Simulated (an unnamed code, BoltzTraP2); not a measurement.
# Band extrema and thermoelectric coefficients of AcClO

Wanted: the gap, valleys, effective masses and constant-relaxation-time transport of AcClO.

Main program and level: unnamed code; DFT LDA, scalar-relativistic, plane waves, PAW.

The database entry behind the starting cell is an old determination (1949), so it need not match the best structure at ambient conditions.

## Step 1: Set-up

It takes space group P4/nmm (No. 129, tetragonal). The conventional cell has a = 4.250 Å, b = 4.250 Å, c = 7.080 Å, α = 90.00°, β = 90.00°, γ = 90.00°. Ac has 4 O at 2.48 Å and 6 Cl at 3.26 to 3.82 Å nearest. Nearest to Cl lie 6 Ac at 3.26 to 3.82 Å and 4 O at 3.32 Å. Nearest to O lie 4 Ac at 2.48 Å. Farther neighbours and most contacts between anions are not listed.

## Step 2: A first look on a coarse mesh

A cheap first run: it tells metal from semiconductor and sets the mesh and the occupations of what follows.

input.yaml reads:

```yaml
crystal:
  lattice:
    - [4.25, 0.0, 0.0]
    - [0.0, 4.25, 0.0]
    - [0.0, 0.0, 7.08]
  atoms:
    - { symbol: Ac, position: [0.0, 0.5, 0.18] }
    - { symbol: Ac, position: [0.5, 0.0, 0.82] }
    - { symbol: Cl, position: [0.0, 0.5, 0.64] }
    - { symbol: Cl, position: [0.5, 0.0, 0.36] }
    - { symbol: O, position: [0.0, 0.0, 0.0] }
    - { symbol: O, position: [0.5, 0.5, 0.0] }
kpoints:
  mp_grid: { grid: [4, 4, 4] }
hamiltonian:
  xc: lda
scf:
  occupations: { method: gaussian, width: 0.05 }
output:
  forces: true
  stress: true
  eigenvalues: true
```

Started as:

```
> dft run input.yaml --threads 4 --pin off --max-ram 9216MiB --backend cpu --events-out ev --progress --plain --runs-dir out
```

Numbers of over 12 decimals in the logs are rounded to 6 here.

The log of the run:

```text
Engine: dft, aarch64-unknown-linux-gnu
Pseudopotentials: kind: paw
Pseudopotential: Ac, paw, valence charge 21, recommended cutoff 590 eV (normal), Ac.paw
Pseudopotential: Cl, paw, valence charge 7, recommended cutoff 420 eV (normal), Cl.paw
Pseudopotential: O, paw, valence charge 6, recommended cutoff 420 eV (normal), O.paw
Functional definition: SPW92
  exchange = slater_x
  correlation = pw_c
Crystal: 6 atoms, lattice volume = 127.883 Å³
Basis set: ecut = 590 eV, 4193 PW (Γ)
Bands: 41, of which v1, the nominal top of the filled ones, is band 34 counted from 1 (33 counted from 0)
Symmetry: 16 space group operations
Space group: P4/nmm (ITA 129), of the structure as read, at distance tolerance 5.0e-5 Å
k-points: 18 of 64
Non-local potential: Ac, projectors of the file, l = 0: 3, l = 1: 3, l = 2: 3, l = 3: 3
Non-local potential: Cl, projectors of the file, l = 0: 2, l = 1: 2, l = 2: 2
Non-local potential: O, projectors of the file, l = 0: 2, l = 1: 2, l = 2: 1
PAW form: soft (Blöchl's): semilocal exchange-correlation on the pseudo side does not see the compensation charge
PAW frozen core: Ac, regenerated for the run's functional, and the local potential with it (the file was generated under x = pbe(κ = 0.804, μ = 0.219515), c = pbe(β = 0.066725))
PAW frozen core: Cl, regenerated for the run's functional, and the local potential with it (the file was generated under x = pbe(κ = 0.804, μ = 0.219515), c = pbe(β = 0.066725))
PAW frozen core: O, regenerated for the run's functional, and the local potential with it (the file was generated under x = pbe(κ = 0.804, μ = 0.219515), c = pbe(β = 0.066725))
PAW one-centre angular grid: Ac, 590 points (default); XC on 64 Gauss nodes
PAW one-centre angular grid: Cl, 110 points (default); XC on 64 Gauss nodes
PAW one-centre angular grid: O, 110 points (default); XC on 64 Gauss nodes
Initial density: superposition of atomic densities (chi_scale 0.1, normalization cell, long waves kept (reshape's long-wave potential 0.03 eV rms))
Initial wavefunctions: pseudopotential atomic-orbital guess
Functional: x = slater, c = lda
SCF iter   1: F=—  HF=-34570.640981 eV  |F-HF|=—  |Δ(HF+E_count)|=         —  Δρ=7.04e-2  dr2=1.59e1  ethr=3.10e-3  ⟨swp⟩=16.9  Hψ=4829  notcnv=0  defer=1
preconditioner: auto → Resta (q_TF=auto, 2.456 Å⁻¹)  ε∞=4.3  [insulator: Δε(μ)=2.464 eV  Ē_g=12.035 eV  σ=0.050 eV  W_gap=1.00  n_scr=36 (ndim 8)  ℏωp=21.8 eV  f_vac=0.000  D(μ)=0.00/eV (n_scr^D=0)  ε∞_Penn≈4.3]
SCF iter   2: F=—  HF=-34566.446893 eV  |F-HF|=—  |Δ(HF+E_count)|=    4.19e0  Δρ=2.55e-2  dr2=2.46e0  ethr=3.10e-3  ⟨swp⟩=6.2  Hψ=1849  notcnv=0  defer=44
SCF iter   3: F=—  HF=-34565.564348 eV  |F-HF|=—  |Δ(HF+E_count)|=   8.83e-1  Δρ=1.39e-2  dr2=3.98e-1  ethr=3.10e-3  ⟨swp⟩=5.0  Hψ=1491  notcnv=0  defer=44
SCF iter   4: F=—  HF=-34565.422690 eV  |F-HF|=—  |Δ(HF+E_count)|=   1.42e-1  Δρ=8.91e-3  dr2=1.14e-1  ethr=5.85e-4  ⟨swp⟩=5.3  Hψ=1472  notcnv=0  defer=44
SCF iter   5: F=—  HF=-34565.396311 eV  |F-HF|=—  |Δ(HF+E_count)|=   2.64e-2  Δρ=2.53e-3  dr2=6.78e-3  ethr=1.68e-4  ⟨swp⟩=4.4  Hψ=1397  notcnv=0  defer=45
SCF iter   6: F=—  HF=-34565.396009 eV  |F-HF|=—  |Δ(HF+E_count)|=   3.01e-4  Δρ=3.96e-4  dr2=2.40e-4  ethr=9.98e-6  ⟨swp⟩=2.7  Hψ=1257  notcnv=0  defer=26
automatic band count: iteration 6 solves 40 bands in place of 41: the levels show a gap, and the empty bands left out lie too high to hold charge; the band table lists the bands solved (type scf.n_extra_bands for more)
SCF iter   7: F=—  HF=-34565.396046 eV  |F-HF|=—  |Δ(HF+E_count)|=   3.64e-5  Δρ=8.17e-5  dr2=8.90e-6  ethr=3.53e-7  ⟨swp⟩=2.3  Hψ=956  notcnv=0  defer=26
SCF iter   8: F=—  HF=-34565.396096 eV  |F-HF|=—  |Δ(HF+E_count)|=   5.01e-5  Δρ=3.06e-5  dr2=1.01e-6  ethr=1.31e-8  ⟨swp⟩=2.2  Hψ=1209  notcnv=0  defer=25
SCF iter   9: F=-34565.396096 eV  HF=-34565.396096 eV  |F-HF|=6.34e-9  |Δ(HF+E_count)|=   3.69e-8  Δρ=4.92e-6  dr2=2.24e-8  ethr=1.47e-10  ⟨swp⟩=16.7  Hψ=5445  notcnv=0
SCF 1 converged in 9 iterations: F = -34565.396096 eV  dr2 = 2.24e-8
  greatest PAW one-centre occupation: 0.994 electrons in one spin orbital (limit 2), on the Ac atom at site 1 (counted from 0), in its partial waves of l = 2
SCF converged after 9 iterations
Free energy (F): -34565.396096 eV
Harris-Foulkes:  -34565.396096 eV  (|F-HF|=6.34e-9)
Internal energy: -34565.396096 eV  (E = F + TS)
E sigma→0 (E₀):  -34565.396096 eV
Fermi energy:    10.944765 eV
--- Per-component energies (eV) ---
  E_band       = -1234.741708
  E_kinetic    = 1469.148200
  E_local      = -8484.465386  (includes V_loc(G=0)·N_el)
  E_nonlocal   = 1437.761300
  E_hartree    = 3088.207357
  E_xc         = -1587.194714
  E_vxc        = -884.681876  (∫ρ·V_xc dr)
  E_paw        = -24139.176970  (= ΣΔE_a)
  E_vpaw       = -948.918972  (= ΣTr[D̂ρ^β])
  E_aug_tail   = 0.001932  (compensation charges beyond the density's cutoff)
  E_ewald      = -6350.971835
  E_core_change = 1.294021  (= ΣΔE_core)
  E_smearing   = -0.000000  (= −TS)
  E_closure    = 0.000000  (closes the sum)
  Σ components = -34565.396096   (vs F -34565.396096, Δ=0.00e0)
--- Forces (eV/Å), atoms counted from 1 ---
  atom   1  Ac     0.00000000     0.00000000    -0.54467113
  atom   2  Ac     0.00000000     0.00000000     0.54467113
  atom   3  Cl     0.00000000     0.00000000    -0.21670830
  atom   4  Cl     0.00000000     0.00000000     0.21670830
  atom   5  O      0.00000000     0.00000000     0.00000000
  atom   6  O      0.00000000     0.00000000     0.00000000
  max |Σ_I F_I| component: 0.00e0 eV/Å
--- Stress (GPa, compression-positive) ---
       -4.887542       0.000000       0.000000
        0.000000      -4.887542       0.000000
        0.000000       0.000000      -4.328162
  P = ⅓ Tr σ = -4.7011 GPa (-47.011 kbar)
--- Band table (eV; the first three rows and the last of 18) ---
  k-point 0: bands = [... 30 lower, 7.7355, 8.4698, 8.8913, 8.8913, 12.9757, 13.5646, 14.4562, 14.8428, ... 2 higher]
  k-point 1: bands = [... 30 lower, 7.7500, 8.2198, 8.8571, 8.8571, 13.2189, 13.9483, 14.6349, 14.9012, ... 2 higher]
  k-point 2: bands = [... 30 lower, 7.7841, 7.9215, 8.8156, 8.8156, 13.8123, 13.9168, 14.5617, 14.9771, ... 2 higher]
  k-point 17: bands = [... 30 lower, 8.3691, 8.3691, 8.6963, 8.6963, 15.3920, 15.3920, 15.5559, 15.5559, ... 2 higher]
```

It took 2.9 s on 4 threads of Arm Neoverse V2, shared host; peak memory 0.81 GiB; 11 s of CPU time.

Reading the cycles: dr2 is the Hartree energy of the density residual (eV), the measure of convergence; HF is the Harris–Foulkes estimate of the energy, which meets the free energy F at convergence.

A gap read on the k-mesh alone can miss the band edges.

Numbers from this step:

```
free energy                         : -34565.3961 eV
pressure                            : -4.701 GPa
energy per atom                     : -5760.8993 eV
volume per atom                     : 21.31 Å³/atom
VBM k                               : 0.25, 0.25, 0
CBM k                               : 0, 0, 0
gap on the ground-state mesh        : 4.063 eV
direct gap on the ground-state mesh : 4.084 eV
```

Force by atom:

```tsv
atom	x (eV/Å)	y (eV/Å)	z (eV/Å)	size
Ac1	0.000	0.000	-0.545	0.545
Ac2	0.000	0.000	0.545	0.545
Cl3	0.000	0.000	-0.217	0.217
Cl4	0.000	0.000	0.217	0.217
O5	0.000	0.000	0.000	0.000
O6	0.000	0.000	0.000	0.000
```

The cell starts stretched (-4.7 GPa), and the mesh shows a gap of 4.06 eV.

## Step 3: Run at the given cell

The cell keeps its given size, so that the results do not carry the functional's error in volume. The ions relax in it.

input.yaml, the sections that differ from step 2:

```yaml
kpoints:
  mp_grid: { grid: [6, 6, 4] }
scf:
  occupations: { method: gaussian, width: 0.02 }
output:
  forces: true
  stress: true
  eigenvalues: true
  populations: true
  write_density: true
  write_potential: true
  elf: true
  volumetric_format: npy
relax:
  adjacent_minimum: "off"
  f_tol: 0.001
  max_steps: 60
# crystal, hamiltonian: as in step 2
```

The log of the run:

```text
Warning: output.stress: scf.convergence.dr2_threshold = 1e-9 eV (the default of a walk held to its f_tol) is looser than the 6e-10 eV advised for a printed stress (1e-10 eV for each atom of the cell: 6). What an SCF threshold leaves in a stress goes as its square root, and in the free energy as the threshold itself, and one threshold admits the most on a small cell: [figures from the program's tests cut] Every solve  [...]
Ac: projections on atomic orbitals take those of the free atom [Xe 4f14] 5d10 5f0 6s2 6p6 6d1 7s2, of charge +0.00 (hamiltonian.pseudopotentials.projection_atoms); the dataset's partial waves leave at most 8.6e-6 of an orbital's norm unspanned inside its sphere
[...]
Crystal: 6 atoms, lattice volume = 127.883 Å³
Basis set: ecut = 590 eV, 4193 PW (Γ)
Bands: 41, of which v1, the nominal top of the filled ones, is band 34 counted from 1 (33 counted from 0)
Symmetry: 16 space group operations
[...]
k-points: 30 of 144
[...]
SCF iter   1: F=—  HF=-34570.639095 eV  |F-HF|=—  |Δ(HF+E_count)|=         —  Δρ=7.02e-2  dr2=1.58e1  ethr=3.10e-3  ⟨swp⟩=16.8  Hψ=8235  notcnv=0
[...]
SCF iter   9: F=-34565.396503 eV  HF=-34565.396503 eV  |F-HF|=5.83e-9  |Δ(HF+E_count)|=   3.14e-8  Δρ=5.03e-6  dr2=2.29e-8  ethr=1.47e-10  ⟨swp⟩=23.3  Hψ=13429  notcnv=0
SCF 1 converged in 9 iterations: F = -34565.396503 eV  dr2 = 2.29e-8
[...]
relax step   1: F+E_penalty+E_count = -34565.39650274 eV  Δ(F+E_penalty+E_count) = +0.000e0 eV  max|allowed force component| = 5.443e-1 eV/Å  Δτ_max = 0.0000 Å  (9 SCF iters, dr2 threshold 1.00e-7 eV, accepted)
[...]
iter 1 solved again at ethr=6.14e-4 eV; its pass at ethr=3.10e-3 eV (dr2=4.17e-1 eV) is discarded
[...]
SCF iter   6: F=-34565.267993 eV  HF=-34565.267993 eV  |F-HF|=1.72e-7  |Δ(HF+E_count)|=   2.08e-6  Δρ=2.66e-5  dr2=1.12e-6  ethr=2.72e-8  ⟨swp⟩=21.2  Hψ=13437  notcnv=0
SCF 2 converged in 6 iterations: F = -34565.267993 eV  dr2 = 1.12e-6
relax step   2: F+E_penalty+E_count = -34565.26799319 eV  Δ(F+E_penalty+E_count) = +1.285e-1 eV  max|allowed force component| = 1.649e0 eV/Å  Δτ_max = 0.1169 Å  (6 SCF iters, dr2 threshold 1.85e-5 eV, rejected (line search))
SCF iter   1: F=—  HF=-34565.476797 eV  |F-HF|=—  |Δ(HF+E_count)|=         —  Δρ=1.16e-2  dr2=2.47e-1  ethr=2.93e-3  ⟨swp⟩=5.5  Hψ=3298  notcnv=0  defer=68
[...]
SCF iter   7: F=-34565.421040 eV  HF=-34565.421040 eV  |F-HF|=9.39e-9  |Δ(HF+E_count)|=   2.21e-9  Δρ=6.69e-6  dr2=5.23e-8  ethr=1.47e-10  ⟨swp⟩=19.5  Hψ=10950  notcnv=0
SCF 3 converged in 7 iterations: F = -34565.421040 eV  dr2 = 5.23e-8
relax step   3: F+E_penalty+E_count = -34565.42103960 eV  Δ(F+E_penalty+E_count) = -2.454e-2 eV  max|allowed force component| = 5.755e-2 eV/Å  Δτ_max = 0.0340 Å  (7 SCF iters, dr2 threshold 1.00e-7 eV, accepted)
[...]
relax step   4: F+E_penalty+E_count = -34565.42181274 eV  Δ(F+E_penalty+E_count) = -7.731e-4 eV  max|allowed force component| = 2.660e-2 eV/Å  Δτ_max = 0.0077 Å  (4 SCF iters, dr2 threshold 2.07e-7 eV, accepted)
[...]
relax step   5: F+E_penalty+E_count = -34565.42206241 eV  Δ(F+E_penalty+E_count) = -2.497e-4 eV  max|allowed force component| = 7.102e-4 eV/Å  Δτ_max = 0.0075 Å  (5 SCF iters, dr2 threshold 4.42e-8 eV, accepted)
[...]
SCF iter   3: F=-34565.422062 eV  HF=-34565.422062 eV  |F-HF|=3.13e-10  |Δ(HF+E_count)|=  4.00e-10  Δρ=6.33e-7  dr2=4.55e-10  ethr=1.47e-12  ⟨swp⟩=6.0  Hψ=7680  notcnv=0
SCF 6 converged in 3 iterations: F = -34565.422062 eV  dr2 = 4.55e-10
relax step   6: F+E_penalty+E_count = -34565.42206241 eV  Δ(F+E_penalty+E_count) = -1.572e-9 eV  max|allowed force component| = 7.117e-4 eV/Å  Δτ_max = 0.0000 Å  (3 SCF iters, accepted)
SCF converged after 3 iterations
Free energy (F): -34565.422062 eV
[...]
Internal energy: -34565.422062 eV  (E = F + TS)
E sigma→0 (E₀):  -34565.422062 eV
Fermi energy:    10.923936 eV
[...]
--- Forces (eV/Å), atoms counted from 1 ---
  atom   1  Ac     0.00000000     0.00000000     0.00027014
  atom   2  Ac     0.00000000     0.00000000    -0.00027014
  atom   3  Cl     0.00000000     0.00000000    -0.00071169
  atom   4  Cl     0.00000000     0.00000000     0.00071169
  atom   5  O      0.00000000     0.00000000    -0.00000000
  atom   6  O      0.00000000     0.00000000    -0.00000000
  max |Σ_I F_I| component: 1.39e-16 eV/Å
--- Stress (GPa, compression-positive) ---
       -4.178396       0.000000       0.000000
        0.000000      -4.178396       0.000000
        0.000000       0.000000      -3.559176
  P = ⅓ Tr σ = -3.9720 GPa (-39.720 kbar)
--- Band table (eV; the first three rows and the last of 30) ---
  k-point 0: bands = [... 30 lower, 7.6825, 8.3501, 8.7590, 8.7590, 13.0887, 13.5655, 14.4383, 14.7782, ... 3 higher]
  k-point 1: bands = [... 30 lower, 7.7660, 8.1134, 8.7043, 8.7043, 13.3296, 13.9495, 14.7386, 14.8255, ... 3 higher]
  k-point 2: bands = [... 30 lower, 7.8690, 7.8690, 8.6339, 8.6339, 13.9239, 14.0170, 14.6263, 14.8823, ... 3 higher]
  k-point 29: bands = [... 30 lower, 8.2666, 8.2666, 8.5853, 8.5853, 15.2668, 15.2668, 15.4165, 15.4165, ... 3 higher]
--- Relaxed structure (6 steps of the walk, 5 accepted, 0 SCFs on fresh bases) ---
  F+E_penalty+E_count = -34565.42206241 eV   max|allowed force component| = 7.117e-4 eV/Å
  atoms:
    - { symbol: Ac, position: [0, 0.5, 0.176165] }
    - { symbol: Ac, position: [0.5, 0, 0.823835] }
    - { symbol: Cl, position: [0, 0.5, 0.633051] }
    - { symbol: Cl, position: [0.5, 0, 0.366949] }
    - { symbol: O, position: [0, 0, -1.6334496007314567e-19] }
    - { symbol: O, position: [0.5, 0.5, -1.6334496007314567e-19] }
--- Löwdin populations: 6 sites ---
  site symbol       q [e]
     0     Ac     20.4408
     1     Ac     20.4408
     2     Cl      7.1274
     3     Cl      7.1274
     4      O      6.3906
     5      O      6.3906
  spilling = 0.001214 (of n_electrons = 68.000000)
```

It took 23 s on 4 threads; peak memory 0.9 GiB.

The steps of the relaxation:

```tsv
step	energy less that of the first step (eV)	largest force component (eV/Å)
1	0.0000	0.5443
2	0.1285	1.6487
3	-0.0245	0.0576
4	-0.0253	0.0266
5	-0.0256	0.0007
6	-0.0256	0.0007
```

Relaxation step 2 was tried and not accepted.

The run keeps the 16 symmetry operations that it works with, so distortions that break them were not tested.

The atoms that moved most (Å):

```tsv
atom	dx	dy	dz	length
Cl4	0.000	0.000	0.049	0.049
Cl3	0.000	0.000	-0.049	0.049
Ac1	0.000	0.000	-0.027	0.027
Ac2	0.000	0.000	0.027	0.027
```

Numbers from this step:

```
free energy                         : -34565.4221 eV
pressure                            : -3.972 GPa
energy per atom                     : -5760.9037 eV
VBM k                               : 0.1667, 0.1667, 0
gap on the ground-state mesh        : 4.330 eV
direct gap on the ground-state mesh : 4.330 eV
```

ELF in the ac plane at fractional y = 0.000, with atoms of Ac and Cl and O within 0.2 Å of it. It is the smooth field of the valence electrons, not physical close to the nuclei.

Values, 23 rows by 14 columns, each cell a mean:
```
0.57 0.75 0.75 0.37 0.24 0.53 0.70 0.73 0.66 0.41 0.23 0.52 0.79 0.69
0.80 0.79 0.56 0.27 0.44 0.65 0.64 0.61 0.65 0.61 0.34 0.32 0.69 0.80
0.71 0.58 0.27 0.32 0.62 0.53 0.22 0.12 0.32 0.62 0.53 0.24 0.38 0.64
0.38 0.25 0.16 0.45 0.66 0.37 0.04 0.00 0.10 0.54 0.62 0.32 0.16 0.30
0.10 0.08 0.17 0.53 0.69 0.43 0.08 0.02 0.17 0.58 0.67 0.40 0.10 0.08
0.03 0.03 0.14 0.50 0.71 0.63 0.45 0.36 0.51 0.69 0.67 0.36 0.07 0.03
0.02 0.02 0.08 0.34 0.63 0.70 0.68 0.67 0.69 0.69 0.55 0.22 0.04 0.02
0.02 0.02 0.03 0.11 0.29 0.47 0.55 0.56 0.53 0.41 0.22 0.06 0.02 0.02
0.02 0.02 0.02 0.03 0.07 0.14 0.19 0.20 0.17 0.11 0.06 0.02 0.02 0.02
0.01 0.01 0.02 0.04 0.10 0.18 0.24 0.25 0.22 0.15 0.08 0.03 0.02 0.01
0.01 0.02 0.05 0.18 0.40 0.60 0.69 0.71 0.67 0.53 0.32 0.11 0.03 0.01
0.01 0.03 0.15 0.44 0.71 0.83 0.87 0.88 0.86 0.80 0.63 0.32 0.08 0.02
0.02 0.06 0.31 0.64 0.82 0.86 0.83 0.81 0.85 0.85 0.77 0.54 0.19 0.04
0.02 0.10 0.44 0.74 0.85 0.82 0.63 0.48 0.71 0.86 0.82 0.66 0.28 0.05
0.02 0.11 0.46 0.76 0.86 0.81 0.52 0.32 0.64 0.86 0.84 0.68 0.30 0.06
0.02 0.08 0.37 0.71 0.85 0.85 0.74 0.65 0.78 0.87 0.82 0.61 0.22 0.05
0.02 0.04 0.17 0.50 0.76 0.85 0.85 0.85 0.85 0.83 0.69 0.37 0.10 0.03
0.06 0.05 0.07 0.21 0.50 0.72 0.79 0.80 0.77 0.66 0.39 0.14 0.06 0.06
0.26 0.20 0.10 0.07 0.15 0.35 0.49 0.54 0.46 0.27 0.11 0.07 0.14 0.23
0.62 0.55 0.36 0.15 0.06 0.08 0.13 0.15 0.11 0.07 0.08 0.22 0.45 0.59
0.81 0.78 0.66 0.39 0.12 0.04 0.03 0.03 0.03 0.05 0.20 0.50 0.72 0.80
0.67 0.78 0.78 0.54 0.18 0.06 0.07 0.08 0.06 0.07 0.29 0.66 0.80 0.74
0.35 0.67 0.80 0.52 0.16 0.18 0.34 0.41 0.29 0.13 0.26 0.67 0.79 0.57
```
Columns run along a (4.2 Å), rows up along c (7.1 Å). Atoms in or near the plane, at fractional coordinates: Ac at (0.50, 0.82), Cl at (0.50, 0.37), O at (0.00, 0.00).

Electrostatic potential energy in the ac plane at fractional y = 0.000, with atoms of Ac and Cl and O within 0.2 Å of it. With pseudopotentials it is smooth inside the atoms' cores, unlike the true potential.

Ten even steps from '0' (-92 eV) to '9' (15 eV), each cell a mean:
```
56898877789975
78998521368997
99986113037999
99985069316899
99986037127899
99987300157999
99998754678999
99999888889999
99999999999999
99999999999999
99999999999999
99999988899999
99999765689999
99998644579999
99998544469999
99998654579999
99999877799999
99999999999999
99999999999999
99999999999999
89999999999998
56999999999986
45899999999975
```
Columns run along a (4.2 Å; values clipped at the 3rd and 97th percentile), rows up along c (7.1 Å). Atoms in or near the plane, at fractional coordinates: Ac at (0.50, 0.82), Cl at (0.50, 0.37), O at (0.00, 0.00).

Valence density in the ac plane at fractional y = 0.000, with atoms of Ac and Cl and O within 0.2 Å of it. It is the smooth field of the valence electrons, not physical close to the nuclei.

Ten steps, logarithmic in the rise over the least value, from '_' (0 e/Å³) to '@' (22 e/Å³), each cell a mean:
```
##**==::::::------::::::++**
++==--::--==++++++--::::--==
::::::::==**%%%%##++--::::::
......::==##%%@@%%**==::....
__....::==##%%%%%%++--::..__
____..::--++**##**==--..____
______..::--======--::..____
________..::::..::....______
__________....__....________
__________....::....________
________....::::::....______
______....::------::..______
______..::========--::..____
____....--====--====::..____
____..::--==--::====--..____
____....--==========::..____
______..::--====--::....____
______....::::::::....______
....____............____....
::::....______________....::
==--::..____________....::--
**++--::..__..........::==**
##**==::....::::......--++##
```
Columns run along a (4.2 Å), rows up along c (7.1 Å). Atoms in or near the plane, at fractional coordinates: Ac at (0.50, 0.82), Cl at (0.50, 0.37), O at (0.00, 0.00).

(Continued in part 2 of 3.)

[Launcher and loader lines and one remark on files are left out of these logs.]

[Logs are printed without paths, hosts, clocks, repeated set-up lines and the standing remarks that a program may print on its own settings, such as how far it seeks lower states.]

[Hosts, paths, dates, database ids (printed as entryN), source tags and the programs' standing remarks are cut or masked in the printed files.]
